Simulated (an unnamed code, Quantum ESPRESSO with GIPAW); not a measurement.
# From a field gradient to a quadrupolar line: 25Mg in MgF2

A plane-wave PAW calculation (PBEsol, the unnamed code) gives this electric field gradient, in 10²¹ V/m² and Cartesian axes, at one Mg site of MgF2 (atom 1; MgF5; site symmetry m):

```
      0.1437        0.0000        1.0617
      0.0000        0.3832        0.0000
      1.0617        0.0000       -0.5268
```

25Mg has spin 5/2, Q = 0.1994 barn and |γ|/2π = 2.6083 MHz/T. The cell is the C2/m form of a database entry, atoms relaxed, static and at 0 K. 

**Task.** Find C_Q, η_Q and ν_Q, and the shift and width of the central transition under fast MAS at 16.4 T and 18.8 T.

1. The tensor is symmetric and traceless. Its eigenvalues, ordered by size, are V_xx = 0.3832, V_yy = 0.9218 and V_zz = -1.3049.

2. η_Q = (V_xx − V_yy)/V_zz = 0.413.

3. C_Q = eQV_zz/h. One unit of 10²¹ V/m² with one barn gives 24.18 MHz, so C_Q = 24.18 × 0.1994 × −1.3049 = -6.292 MHz. A spectrum shows its size, not its sign.

4. ν_Q = 3C_Q/[2I(2I−1)] = 0.944 MHz in size, and P_Q = |C_Q|√(1 + η²/3) = 6.468 MHz.

5. The resonances lie at ν0 = 42.78 and 49.04 MHz, so ν_Q/ν0 is 0.022 at most and second order holds. The centre of gravity moves by δ_Q = −(3/40)(P_Q/ν0)² F × 10⁶ ppm, with F = [I(I+1) − 3/4]/[I²(2I−1)²] = 0.08: -137 ppm at 16.4 T and -104 ppm at 18.8 T.

6. Summing the second-order term over orientations gives a full width of 318 ppm (14 kHz) and 242 ppm (12 kHz). In ppm both fall as 1/B²: (16.4/18.8)² = 0.761. The spinning rate must pass the static width for this shape to show cleanly.

Run time: 4.1 s on 4 threads of Arm Neoverse V2, shared host (unnamed code, SCF and fields at the nuclei, PBEsol, MgF2, 6 atoms, k-mesh 5×5×3, cutoff 420 eV).

[Banner, clock, file and message-heading lines were taken out of the pw.x and gipaw.x logs.]

[Logs are printed without paths, hosts, clocks, repeated set-up lines and the standing remarks that a program may print on its own settings, such as how far it seeks lower states.]

[Hosts, paths, dates, database ids (printed as entryN), source tags and the programs' standing remarks are cut or masked in the printed files.]

[This study's Quantum ESPRESSO runs used a patched development version (8.0dev).]
